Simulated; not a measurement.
# NbPO5 (P4/n): H_i (bond centre, by O), q = +1

Wanted: the geometry of H_i (bond centre, by O) at charge +1 in NbPO5 (P4/n), and the states that it brings. We take a cell of 84 host atoms with 1 H put in.

Calculated with an electronic-structure code; plane-wave PAW DFT, LDA; relaxation and single points of a defect supercell at fixed charge in a uniform background.

### Step 1. Set-up

The cell holds 85 atoms: 12 Nb, 12 P, 60 O and 1 H. Cell: a = 9.048 Å, b = 9.048 Å, c = 11.958 Å, α = 90.0°, β = 90.0°, γ = 90.0°. It derives from NbPO5 (space group P4/n). Nearest the centre at fractional (0.250, 0.750, 0.671): H85 at 0.00 Å, Nb57 at 0.82 Å, O37 at 0.96 Å, O77 at 2.22 Å, O79 at 2.22 Å, O81 at 2.22 Å, O83 at 2.22 Å, O65 at 3.03 Å. The cell carries charge +1.

Screening for the image-charge correction: ε∞ = (4.27, 4.27, 4.29), ε0 = (14.26, 14.26, 9.26), computed on the host (DFPT, LDA).

The cell's shortest repeat is 9.0 Å.

### Step 2. Geometry, LDA

Random displacements of about 0.08 Å break the site symmetry at the start, so that the relaxation can reach a distorted minimum if there is one. Forces are taken at the zone centre alone. The cell holds 1 electron fewer than the neutral one, with a uniform background that keeps it neutral on the whole.

The input, qp1.relax/input.yaml:

```yaml
crystal:
  lattice:
    - [6.39761135, 6.39761135, 0.0]
    - [-6.39761135, 6.39761135, 0.0]
    - [0.0, 0.0, 11.95752969]
  atoms:
    - { symbol: Nb, position: [0.25, 0.75, 0.07347999] }
    - { symbol: Nb, position: [0.75, 0.25, 0.07347999] }
    - { symbol: Nb, position: [0.25, 0.25, 0.25985334] }
    - { symbol: Nb, position: [0.75, 0.75, 0.25985334] }
    - { symbol: P, position: [0.0, 0.5, 0.16666667] }
    - { symbol: P, position: [0.5, 0.0, 0.16666667] }
    - { symbol: P, position: [0.0, 0.0, 0.16666667] }
    - { symbol: P, position: [0.5, 0.5, 0.16666667] }
    - { symbol: O, position: [0.25, 0.75, 0.25814948] }
    - { symbol: O, position: [0.75, 0.25, 0.25814948] }
    - { symbol: O, position: [0.25, 0.25, 0.07518386] }
    - { symbol: O, position: [0.75, 0.75, 0.07518386] }
    - { symbol: O, position: [0.40879793, 0.39639752, 0.23997512] }
    - { symbol: O, position: [0.90879793, 0.89639752, 0.23997512] }
    - { symbol: O, position: [0.09120207, 0.10360248, 0.23997512] }
    - { symbol: O, position: [0.59120207, 0.60360248, 0.23997512] }
    - { symbol: O, position: [0.10360248, 0.40879793, 0.23997512] }
    - { symbol: O, position: [0.60360248, 0.90879793, 0.23997512] }
    - { symbol: O, position: [0.39639752, 0.09120207, 0.23997512] }
    - { symbol: O, position: [0.89639752, 0.59120207, 0.23997512] }
    - { symbol: O, position: [0.09120207, 0.60360248, 0.09335822] }
    - { symbol: O, position: [0.59120207, 0.10360248, 0.09335822] }
    - { symbol: O, position: [0.40879793, 0.89639752, 0.09335822] }
    - { symbol: O, position: [0.90879793, 0.39639752, 0.09335822] }
    - { symbol: O, position: [0.39639752, 0.59120207, 0.09335822] }
    - { symbol: O, position: [0.89639752, 0.09120207, 0.09335822] }
    - { symbol: O, position: [0.10360248, 0.90879793, 0.09335822] }
    - { symbol: O, position: [0.60360248, 0.40879793, 0.09335822] }
    - { symbol: Nb, position: [0.25, 0.75, 0.40681332] }
    - { symbol: Nb, position: [0.75, 0.25, 0.40681332] }
    - { symbol: Nb, position: [0.25, 0.25, 0.59318668] }
    - { symbol: Nb, position: [0.75, 0.75, 0.59318668] }
    - { symbol: P, position: [0.0, 0.5, 0.5] }
    - { symbol: P, position: [0.5, 0.0, 0.5] }
    - { symbol: P, position: [0.0, 0.0, 0.5] }
    - { symbol: P, position: [0.5, 0.5, 0.5] }
    - { symbol: O, position: [0.25, 0.75, 0.59148281] }
    - { symbol: O, position: [0.75, 0.25, 0.59148281] }
    - { symbol: O, position: [0.25, 0.25, 0.40851719] }
    - { symbol: O, position: [0.75, 0.75, 0.40851719] }
    - { symbol: O, position: [0.40879793, 0.39639752, 0.57330845] }
    - { symbol: O, position: [0.90879793, 0.89639752, 0.57330845] }
    - { symbol: O, position: [0.09120207, 0.10360248, 0.57330845] }
    - { symbol: O, position: [0.59120207, 0.60360248, 0.57330845] }
    - { symbol: O, position: [0.10360248, 0.40879793, 0.57330845] }
    - { symbol: O, position: [0.60360248, 0.90879793, 0.57330845] }
    - { symbol: O, position: [0.39639752, 0.09120207, 0.57330845] }
    - { symbol: O, position: [0.89639752, 0.59120207, 0.57330845] }
    - { symbol: O, position: [0.09120207, 0.60360248, 0.42669155] }
    - { symbol: O, position: [0.59120207, 0.10360248, 0.42669155] }
    - { symbol: O, position: [0.40879793, 0.89639752, 0.42669155] }
    - { symbol: O, position: [0.90879793, 0.39639752, 0.42669155] }
    - { symbol: O, position: [0.39639752, 0.59120207, 0.42669155] }
    - { symbol: O, position: [0.89639752, 0.09120207, 0.42669155] }
    - { symbol: O, position: [0.10360248, 0.90879793, 0.42669155] }
    - { symbol: O, position: [0.60360248, 0.40879793, 0.42669155] }
    - { symbol: Nb, position: [0.25, 0.75, 0.74014666] }
    - { symbol: Nb, position: [0.75, 0.25, 0.74014666] }
    - { symbol: Nb, position: [0.25, 0.25, 0.92652001] }
    - { symbol: Nb, position: [0.75, 0.75, 0.92652001] }
    - { symbol: P, position: [0.0, 0.5, 0.83333333] }
    - { symbol: P, position: [0.5, 0.0, 0.83333333] }
    - { symbol: P, position: [0.0, 0.0, 0.83333333] }
    - { symbol: P, position: [0.5, 0.5, 0.83333333] }
    - { symbol: O, position: [0.25, 0.75, 0.92481614] }
    - { symbol: O, position: [0.75, 0.25, 0.92481614] }
    - { symbol: O, position: [0.25, 0.25, 0.74185052] }
    - { symbol: O, position: [0.75, 0.75, 0.74185052] }
    - { symbol: O, position: [0.40879793, 0.39639752, 0.90664178] }
    - { symbol: O, position: [0.90879793, 0.89639752, 0.90664178] }
    - { symbol: O, position: [0.09120207, 0.10360248, 0.90664178] }
    - { symbol: O, position: [0.59120207, 0.60360248, 0.90664178] }
    - { symbol: O, position: [0.10360248, 0.40879793, 0.90664178] }
    - { symbol: O, position: [0.60360248, 0.90879793, 0.90664178] }
    - { symbol: O, position: [0.39639752, 0.09120207, 0.90664178] }
    - { symbol: O, position: [0.89639752, 0.59120207, 0.90664178] }
    - { symbol: O, position: [0.09120207, 0.60360248, 0.76002488] }
    - { symbol: O, position: [0.59120207, 0.10360248, 0.76002488] }
    - { symbol: O, position: [0.40879793, 0.89639752, 0.76002488] }
    - { symbol: O, position: [0.90879793, 0.39639752, 0.76002488] }
    - { symbol: O, position: [0.39639752, 0.59120207, 0.76002488] }
    - { symbol: O, position: [0.89639752, 0.09120207, 0.76002488] }
    - { symbol: O, position: [0.10360248, 0.90879793, 0.76002488] }
    - { symbol: O, position: [0.60360248, 0.40879793, 0.76002488] }
    - { symbol: H, position: [0.25, 0.75, 0.671384] }
  host:
    repeats: [1, 1, 3]
    atoms:
      - { symbol: Nb, position: [0.25, 0.75, 0.22043997] }
      - { symbol: Nb, position: [0.75, 0.25, 0.22043997] }
      # ... 26 more atoms of the perfect host
total_charge: 1
basis:
  ecutwfc: 420
  xc_grid: 2
hamiltonian:
  xc: lda
kpoints:
  mp_grid: { grid: [1, 1, 1] }
scf:
  occupations: { method: fixed }
  max_iter: 100
output:
  forces: true
  charged_corrections:
    epsilon: [4.27, 4.27, 4.29]
    static_epsilon: [14.26, 14.26, 9.26]
    defect_position: [0.25, 0.75, 0.671384]
relax:
  f_tol: 0.03
  max_steps: 80
  random_displacement: { amplitude: 0.08, seed: 6955 }
checkpoint:
  write: "../qp1.relax.run"
  compress: false
  write_wavefunctions: true
  write_every: 100000
```

Launch:

```
dft run input.yaml --threads 4 --pin off --max-ram 6594MiB --backend cpu --events-out ev --progress --plain --runs-dir out
```

Numbers of over 12 decimals in the logs are rounded to 6 here.

The log of the run:

```text
[... repeated set-up lines and file paths are left out, and long positions are rounded to six places ...]
Engine: dft, aarch64-unknown-linux-gnu
Pseudopotentials: kind: paw
Pseudopotential: Nb, paw, valence charge 13, recommended cutoff 420 eV (normal), Nb.paw
Pseudopotential: P, paw, valence charge 5, recommended cutoff 420 eV (normal), P.paw
Pseudopotential: O, paw, valence charge 6, recommended cutoff 420 eV (normal), O.paw
Pseudopotential: H, paw, valence charge 1, recommended cutoff 420 eV (normal), H.paw
Functional definition: SPW92
  exchange = slater_x
  correlation = pw_c
Crystal: 85 atoms, lattice volume = 978.830 Å³
Basis set: ecut = 420 eV, 19123 PW (Γ), exchange–correlation on 128×128×160 points (8 copies of the dense FFT grid, shifted against one another)
Bands: 373, of which v1, the nominal top of the filled ones, is band 288 counted from 1 (287 counted from 0)
Symmetry: 1 space group operations
k-points: 1
Non-local potential: Nb, projectors of the file, l = 0: 3, l = 1: 2, l = 2: 2, l = 3: 1
Non-local potential: P, projectors of the file, l = 0: 2, l = 1: 2, l = 2: 2
Non-local potential: O, projectors of the file, l = 0: 2, l = 1: 2, l = 2: 1
Non-local potential: H, projectors of the file, l = 0: 2, l = 1: 1
PAW form: soft (Blöchl's): semilocal exchange-correlation on the pseudo side does not see the compensation charge
PAW frozen core: Nb, regenerated for the run's functional, and the local potential with it (the file was generated under x = pbe(κ = 0.804, μ = 0.219515), c = pbe(β = 0.066725))
PAW frozen core: P, regenerated for the run's functional, and the local potential with it (the file was generated under x = pbe(κ = 0.804, μ = 0.219515), c = pbe(β = 0.066725))
PAW frozen core: O, regenerated for the run's functional, and the local potential with it (the file was generated under x = pbe(κ = 0.804, μ = 0.219515), c = pbe(β = 0.066725))
PAW one-centre angular grid: Nb, 590 points (default); XC on 64 Gauss nodes
PAW one-centre angular grid: P, 110 points (default); XC on 64 Gauss nodes
PAW one-centre angular grid: O, 110 points (default); XC on 64 Gauss nodes
PAW one-centre angular grid: H, 110 points (default); XC on 64 Gauss nodes
Initial density: superposition of atomic densities (neutral atoms scaled as one to the charged cell's electrons: chi_scale 0, normalization atom), corrected by the library's trained network
Initial wavefunctions: pseudopotential atomic-orbital guess
Functional: x = slater, c = lda
SCF iter   1: F=—  HF=-95499.855919 eV  |F-HF|=—  |Δ(HF+E_count)|=         —  Δρ=2.09e-1  dr2=1.20e3  ethr=1.77e-3  ⟨swp⟩=5.0  Hψ=1490  notcnv=0  defer=78
preconditioner: auto → Resta (q_TF=auto, 2.498 Å⁻¹)  ε∞=4.5  [insulator: Δε(μ)=0.046 eV  Ē_g=13.983 eV  n_scr=244 (ndim 8)  ℏωp=26.1 eV  f_vac=0.086  ε∞_Penn≈4.5  vacuum switching on, ρ_ref=1.4e-2 e/Å³]
SCF iter   2: F=—  HF=-95466.658109 eV  |F-HF|=—  |Δ(HF+E_count)|=    3.32e1  Δρ=1.80e-1  dr2=6.36e2  ethr=1.77e-3  ⟨swp⟩=5.0  Hψ=1143  notcnv=0  defer=82
SCF iter   3: F=—  HF=-95409.942352 eV  |F-HF|=—  |Δ(HF+E_count)|=    5.67e1  Δρ=8.85e-2  dr2=7.93e1  ethr=1.77e-3  ⟨swp⟩=6.0  Hψ=917  notcnv=0  defer=85
SCF iter   4: F=—  HF=-95392.113122 eV  |F-HF|=—  |Δ(HF+E_count)|=    1.78e1  Δρ=4.22e-2  dr2=1.70e1  ethr=1.77e-3  ⟨swp⟩=7.0  Hψ=1522  notcnv=0  defer=83
SCF iter   5: F=—  HF=-95389.653400 eV  |F-HF|=—  |Δ(HF+E_count)|=    2.46e0  Δρ=2.12e-2  dr2=5.44e0  ethr=1.77e-3  ⟨swp⟩=4.0  Hψ=1074  notcnv=0  defer=83
SCF iter   6: F=—  HF=-95389.514337 eV  |F-HF|=—  |Δ(HF+E_count)|=   1.39e-1  Δρ=1.56e-2  dr2=2.89e0  ethr=9.44e-4  ⟨swp⟩=4.0  Hψ=547  notcnv=0  defer=82
SCF iter   7: F=—  HF=-95389.076904 eV  |F-HF|=—  |Δ(HF+E_count)|=   4.37e-1  Δρ=4.42e-3  dr2=2.63e-1  ethr=5.02e-4  ⟨swp⟩=3.0  Hψ=575  notcnv=0  defer=82
SCF iter   8: F=—  HF=-95389.059193 eV  |F-HF|=—  |Δ(HF+E_count)|=   1.77e-2  Δρ=3.49e-3  dr2=1.44e-1  ethr=4.57e-5  ⟨swp⟩=5.0  Hψ=618  notcnv=0  defer=83
SCF iter   9: F=—  HF=-95389.036200 eV  |F-HF|=—  |Δ(HF+E_count)|=   2.30e-2  Δρ=1.05e-3  dr2=1.84e-2  ethr=2.49e-5  ⟨swp⟩=3.0  Hψ=569  notcnv=0  defer=83
SCF iter  10: F=—  HF=-95389.036730 eV  |F-HF|=—  |Δ(HF+E_count)|=   5.30e-4  Δρ=9.91e-4  dr2=1.27e-2  ethr=3.20e-6  ⟨swp⟩=3.0  Hψ=662  notcnv=0  defer=83
SCF iter  11: F=—  HF=-95389.034676 eV  |F-HF|=—  |Δ(HF+E_count)|=   2.05e-3  Δρ=3.44e-4  dr2=1.57e-3  ethr=2.20e-6  ⟨swp⟩=3.0  Hψ=484  notcnv=0  defer=83
SCF iter  12: F=—  HF=-95389.034368 eV  |F-HF|=—  |Δ(HF+E_count)|=   3.07e-4  Δρ=1.49e-4  dr2=2.68e-4  ethr=2.73e-7  ⟨swp⟩=3.0  Hψ=624  notcnv=0  defer=83
SCF iter  13: F=—  HF=-95389.034319 eV  |F-HF|=—  |Δ(HF+E_count)|=   4.89e-5  Δρ=5.79e-5  dr2=3.48e-5  ethr=4.66e-8  ⟨swp⟩=2.0  Hψ=510  notcnv=0  defer=83
SCF iter  14: F=-95389.034306 eV  HF=-95389.034316 eV  |F-HF|=1.00e-5  |Δ(HF+E_count)|=   3.71e-6  Δρ=3.58e-5  dr2=1.32e-5  ethr=3.91e-9  ⟨swp⟩=5.0  Hψ=1184  notcnv=0
SCF 1 converged in 14 iterations: F = -95389.034306 eV  dr2 = 1.32e-5
  greatest PAW one-centre occupation: 0.998 electrons in one spin orbital (limit 2), on the Nb atom at site 3 (counted from 0), in its partial waves of l = 0
relax step   1: F+E_penalty+E_count = -95389.03430562 eV  Δ(F+E_penalty+E_count) = +0.000e0 eV  max|allowed force component| = 1.056e2 eV/Å  Δτ_max = 0.0000 Å  (14 SCF iters, dr2 threshold 2.25e-5 eV, accepted)
[... the SCF cycles and remarks between the steps are left out from here to the last step ...]
relax step   2: F+E_penalty+E_count = -95409.31955665 eV  Δ(F+E_penalty+E_count) = -2.029e1 eV  max|allowed force component| = 2.119e1 eV/Å  Δτ_max = 0.1972 Å  (7 SCF iters, dr2 threshold 1.00e-4 eV, accepted)
relax step   3: F+E_penalty+E_count = -95416.18226179 eV  Δ(F+E_penalty+E_count) = -6.863e0 eV  max|allowed force component| = 1.024e1 eV/Å  Δτ_max = 0.1677 Å  (8 SCF iters, dr2 threshold 1.00e-4 eV, accepted)
relax step   4: F+E_penalty+E_count = -95418.15007836 eV  Δ(F+E_penalty+E_count) = -1.968e0 eV  max|allowed force component| = 9.136e0 eV/Å  Δτ_max = 0.2000 Å  (8 SCF iters, dr2 threshold 1.00e-4 eV, accepted)
relax step   5: F+E_penalty+E_count = -95419.72839776 eV  Δ(F+E_penalty+E_count) = -1.578e0 eV  max|allowed force component| = 5.563e0 eV/Å  Δτ_max = 0.2000 Å  (7 SCF iters, dr2 threshold 1.00e-4 eV, accepted)
relax step   6: F+E_penalty+E_count = -95420.39824119 eV  Δ(F+E_penalty+E_count) = -6.698e-1 eV  max|allowed force component| = 2.261e0 eV/Å  Δτ_max = 0.1935 Å  (7 SCF iters, dr2 threshold 1.00e-4 eV, accepted)
[...]
relax step  12: F+E_penalty+E_count = -95422.81972793 eV  Δ(F+E_penalty+E_count) = -2.237e-1 eV  max|allowed force component| = 9.779e-1 eV/Å  Δτ_max = 0.2000 Å  (6 SCF iters, dr2 threshold 1.00e-4 eV, accepted)
relax step  13: F+E_penalty+E_count = -95422.91890801 eV  Δ(F+E_penalty+E_count) = -9.918e-2 eV  max|allowed force component| = 8.559e-1 eV/Å  Δτ_max = 0.1982 Å  (7 SCF iters, dr2 threshold 1.00e-4 eV, accepted)
relax step  14: F+E_penalty+E_count = -95422.97929077 eV  Δ(F+E_penalty+E_count) = -6.038e-2 eV  max|allowed force component| = 3.814e-1 eV/Å  Δτ_max = 0.0888 Å  (6 SCF iters, dr2 threshold 1.00e-4 eV, accepted)
relax step  15: F+E_penalty+E_count = -95423.00665327 eV  Δ(F+E_penalty+E_count) = -2.736e-2 eV  max|allowed force component| = 2.739e-1 eV/Å  Δτ_max = 0.1206 Å  (6 SCF iters, dr2 threshold 2.89e-5 eV, accepted)
relax step  16: F+E_penalty+E_count = -95423.02263547 eV  Δ(F+E_penalty+E_count) = -1.598e-2 eV  max|allowed force component| = 2.925e-1 eV/Å  Δτ_max = 0.1498 Å  (6 SCF iters, dr2 threshold 1.49e-5 eV, accepted)
relax step  17: F+E_penalty+E_count = -95423.02968796 eV  Δ(F+E_penalty+E_count) = -7.052e-3 eV  max|allowed force component| = 1.896e-1 eV/Å  Δτ_max = 0.0422 Å  (5 SCF iters, dr2 threshold 4.41e-5 eV, accepted)
relax step  18: F+E_penalty+E_count = -95423.03590976 eV  Δ(F+E_penalty+E_count) = -6.222e-3 eV  max|allowed force component| = 1.495e-1 eV/Å  Δτ_max = 0.0356 Å  (5 SCF iters, dr2 threshold 1.51e-5 eV, accepted)
relax step  19: F+E_penalty+E_count = -95423.04435215 eV  Δ(F+E_penalty+E_count) = -8.442e-3 eV  max|allowed force component| = 8.805e-2 eV/Å  Δτ_max = 0.0562 Å  (6 SCF iters, dr2 threshold 9.39e-6 eV, accepted)
relax step  20: F+E_penalty+E_count = -95423.04570032 eV  Δ(F+E_penalty+E_count) = -1.348e-3 eV  max|allowed force component| = 1.721e-1 eV/Å  Δτ_max = 0.0263 Å  (6 SCF iters, dr2 threshold 2.69e-6 eV, accepted)
relax step  21: F+E_penalty+E_count = -95423.05090717 eV  Δ(F+E_penalty+E_count) = -5.207e-3 eV  max|allowed force component| = 1.076e-1 eV/Å  Δτ_max = 0.0197 Å  (5 SCF iters, dr2 threshold 1.03e-5 eV, accepted)
relax step  22: F+E_penalty+E_count = -95423.06011360 eV  Δ(F+E_penalty+E_count) = -9.206e-3 eV  max|allowed force component| = 4.977e-2 eV/Å  Δτ_max = 0.0410 Å  (6 SCF iters, dr2 threshold 4.52e-6 eV, accepted)
relax step  23: F+E_penalty+E_count = -95423.06082033 eV  Δ(F+E_penalty+E_count) = -7.067e-4 eV  max|allowed force component| = 7.173e-2 eV/Å  Δτ_max = 0.0123 Å  (8 SCF iters, accepted)
relax step  24: F+E_penalty+E_count = -95423.06126865 eV  Δ(F+E_penalty+E_count) = -4.483e-4 eV  max|allowed force component| = 1.718e-2 eV/Å  Δτ_max = 0.0056 Å  (6 SCF iters, dr2 threshold 1.10e-6 eV, accepted)
iter 1 solved again at ethr=5.28e-11 eV; its pass at ethr=3.10e-3 eV (dr2=3.04e-7 eV) is discarded
SCF iter   1: F=—  HF=-95423.061269 eV  |F-HF|=—  |Δ(HF+E_count)|=         —  Δρ=5.41e-6  dr2=3.04e-7  ethr=5.28e-11  ⟨swp⟩=1.0  Hψ=848  notcnv=0  defer=83
SCF iter   2: F=—  HF=-95423.061269 eV  |F-HF|=—  |Δ(HF+E_count)|=   3.01e-8  Δρ=3.08e-6  dr2=1.26e-7  ethr=5.28e-11  ⟨swp⟩=2.0  Hψ=482  notcnv=0  defer=83
SCF iter   3: F=-95423.061269 eV  HF=-95423.061269 eV  |F-HF|=2.03e-8  |Δ(HF+E_count)|=   1.10e-8  Δρ=1.80e-6  dr2=4.82e-8  ethr=1.74e-11  ⟨swp⟩=4.0  Hψ=909  notcnv=0
SCF 25 converged in 3 iterations: F = -95423.061269 eV  dr2 = 4.82e-8
relax step  25: F+E_penalty+E_count = -95423.06126877 eV  Δ(F+E_penalty+E_count) = -1.164e-7 eV  max|allowed force component| = 1.719e-2 eV/Å  Δτ_max = 0.0000 Å  (3 SCF iters, accepted)
NSCF: frozen V_eff on 1 k-points
the band table was solved once a step of the walk had ended and its energy, with any forces and stress, was formed, with the checks that follow a solve (1671 applications of the Hamiltonian). They found nothing against the state; [...]
SCF converged after 3 iterations
Free energy (F): -95423.061269 eV
Harris-Foulkes:  -95423.061269 eV  (|F-HF|=2.03e-8)
Internal energy: -95423.061269 eV  (E = F + TS)
E sigma→0 (E₀):  -95423.061269 eV
Fermi energy:    5.813770 eV
--- Per-component energies (eV) ---
  E_band       = -3497.157722
  E_kinetic    = 16227.006070
  E_local      = -37797.932391  (includes V_loc(G=0)·N_el)
  E_nonlocal   = 4810.789566
  E_hartree    = 12900.650976
  E_xc         = -7185.347719
  E_vxc        = -8886.634684  (∫ρ·V_xc dr)
  E_paw        = -50901.815930  (= ΣΔE_a)
  E_vpaw       = -3651.841898  (= ΣTr[D̂ρ^β])
  E_aug_tail   = 0.151307  (compensation charges beyond the density's cutoff)
  E_ewald      = -33488.894987
  E_core_change = 12.331839  (= ΣΔE_core)
  E_smearing   = -0.000000  (= −TS)
  E_closure    = -0.000000  (closes the sum)
  E_deformation_potential = 14.848596  (in the stress; not in F)
  Σ components = -95423.061269   (vs F -95423.061269, Δ=0.00e0)
--- Forces (eV/Å), atoms counted from 1 ---
  atom   1  Nb    -0.00025159     0.00198758     0.01145736
  atom   2  Nb    -0.00010908     0.00042560     0.00613749
  [... 26 atoms left out ...]
  atom  29  Nb    -0.00290148    -0.00084647    -0.00896617
  [... 7 atoms left out ...]
  atom  37  O     -0.00328937     0.00272111     0.00845097
  [... 13 atoms left out ...]
  atom  51  O     -0.00234629     0.00051169    -0.00312693
  [... 5 atoms left out ...]
  atom  57  Nb     0.00137709    -0.00871393    -0.01034365
  [... 7 atoms left out ...]
  atom  65  O      0.00092596     0.00278412    -0.01718922
  [... 11 atoms left out ...]
  atom  77  O     -0.00060834     0.00550887    -0.00192822
  [... 1 atom left out ...]
  atom  79  O     -0.00013228    -0.00295336    -0.00209734
  [... 1 atom left out ...]
  atom  81  O      0.00083015    -0.00066436     0.00062303
  [... 1 atom left out ...]
  atom  83  O      0.00278726     0.00237267     0.00078946
  [... 1 atom left out ...]
  atom  85  H      0.00288158    -0.00269741     0.00360579
  max |Σ_I F_I| component: 1.01e-5 eV/Å
--- Charged-cell corrections in eV (Makov–Payne, q = +1.000 e, ε = [14.260, 14.260, 9.260]) ---
  F (periodic)     = -95423.061269  (uncorrected; the corrections below are reported, never added to it)
  E_corr1          = +0.151141  (monopole, q²α_M/2ε̄L, of the cell on which ε is isotropic)
  F Makov-Payne    = -95422.910128  (F + E_corr1; no measured alignment; for a localised charge, not one spread in a band: unchecked)
  no potential alignment in this run, which stands beside a crystal: run the host's input off dft write-host-input, and read the two finished runs by dft place-levels (neither reads a slab, a wire or a sheet, whose cell leaves a vacuum)
--- Band table (eV) ---
  k-point 0: bands = ["-49.1302", "-48.8990", "-48.7598", "-48.5730", [... 365 left out ...] "16.0558", "16.0670", "16.0736", "16.0862"]
--- Relaxed structure (25 steps of the walk, 25 accepted, 0 SCFs on fresh bases) ---
  F+E_penalty+E_count = -95423.06126877 eV   max|allowed force component| = 1.719e-2 eV/Å
  atoms:
    - { symbol: Nb, position: [0.250212, 0.750990, 0.078077] }
    - { symbol: Nb, position: [0.750244, 0.250641, 0.073778] }
    [... 26 atoms left out ...]
    - { symbol: Nb, position: [0.249628, 0.751380, 0.405066] }
    [... 7 atoms left out ...]
    - { symbol: O, position: [0.241443, 0.709494, 0.597581] }
    [... 13 atoms left out ...]
    - { symbol: O, position: [0.411280, 0.889843, 0.434341] }
    [... 5 atoms left out ...]
    - { symbol: Nb, position: [0.251271, 0.754186, 0.758447] }
    [... 7 atoms left out ...]
    - { symbol: O, position: [0.249532, 0.746771, 0.924013] }
    [... 11 atoms left out ...]
    - { symbol: O, position: [0.086774, 0.611616, 0.766967] }
    [... 1 atom left out ...]
    - { symbol: O, position: [0.412290, 0.894605, 0.760021] }
    [... 1 atom left out ...]
    - { symbol: O, position: [0.393065, 0.589755, 0.766059] }
    [... 1 atom left out ...]
    - { symbol: O, position: [0.110874, 0.916560, 0.761175] }
    [... 1 atom left out ...]
    - { symbol: H, position: [0.214034, 0.602040, 0.594185] }
```

It took 2.9 min on 4 threads of Arm Neoverse V2, shared host; peak memory 1.3 GiB.

(Part 1 of 2 ends here.)

[Logs are printed without paths, hosts, clocks, repeated set-up lines and the standing remarks that a program may print on its own settings, such as how far it seeks lower states.]

[Hosts, paths, dates, database ids (printed as entryN), source tags and the programs' standing remarks are cut or masked in the printed files.]

[A defect's name tells the site on which it was built; relaxed atoms can leave that site.]

[For some hosts the program warned that the k-mesh of the response run may be too coarse for force constants and the static dielectric constant; such warnings are not shown here.]
